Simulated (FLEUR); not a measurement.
Collinear magnetic orders of Gd2SeO2 with FLEUR. The structure is trigonal, space group P-3m1 (No. 164). The conventional cell has a = 3.873 Å, b = 3.873 Å, c = 6.854 Å, α = 90.00°, β = 90.00°, γ = 120.00°. Nearest to Gd lie 4 O at 2.26 to 2.32 Å and 3 Se at 2.99 Å. Nearest to Se lie 6 Gd at 2.99 Å. O has 4 Gd at 2.26 to 2.32 Å nearest. Farther neighbours and most contacts between anions are not listed. The calculation used PBE with U = 6.7 eV, J = 0.7 eV on Gd f; all-electron FLAPW, Dirac cores, scalar-relativistic bands (and 1 further level or step) in FLEUR MaX-R8.1, with kmax 4 1/bohr, gmax 12 1/bohr, muffin tin radii Gd: 2.66, Se: 2.8, O: 1.5 bohr, lmax Gd: [10, 8], Se: [10, 8], O: [6, 4], hist occupations, smearing width 0.03 eV, mixer Anderson, mixing 0.05, max iterations 130, stop 0.0001 me/bohr³, collinear spin, 6×6×6 k-mesh, double counting FLL, mesh matched on, seeded occupations whole cubic f orbitals, Hund's first rule, starting moments 7 -7 0 0 0 μB in one of its runs. The lowest state found is antiferromagnetic (initial antiferro +-), the largest site spin moment is 7.01 μB and the next finished state is ferromagnetic, 2.45 meV a seeded atom higher. The orbital moment on the atom of largest spin, along its spin (spin–orbit run) is 0.00316 μB. The spin plus orbital moment is Gd 7.00 μB. It took 3 runs, 7.7 min in all on 4 MPI ranks of AMD EPYC 9R45, shared host (the runs of this entry). The lowest state found is antiferromagnetic, reached from the start antiferro +-, with moments up to 7.01 μB. The two lowest states lie so close that the mesh, the functional or spin–orbit coupling could swap them. This is the lowest of 2 finished starts, no proof of the ground state.

```xyz
5
Lattice="3.8730 0.0000 0.0000 -1.9365 3.3541 0.0000 0.0000 0.0000 6.8540" Properties=species:S:1:pos:R:3 pbc="T T T"
Gd    0.0000    2.2361    1.9877
Gd    1.9365    1.1180    4.8663
Se    0.0000    0.0000    0.0000
O     0.0000    2.2361    4.2495
O     1.9365    1.1180    2.6045
```

[Logs and program files are shortened in this print: banners, set-up blocks, solver, clock and traceback lines can be left out without a mark of their own.]

[Logs are printed without paths, hosts, clocks, repeated set-up lines and the standing remarks that a program may print on its own settings, such as how far it seeks lower states.]

[Hosts, paths, dates, database ids (printed as entryN), source tags and the programs' standing remarks are cut or masked in the printed files.]

[Where a cell is said to come from a database of computed structures, the database is the Materials Project.]
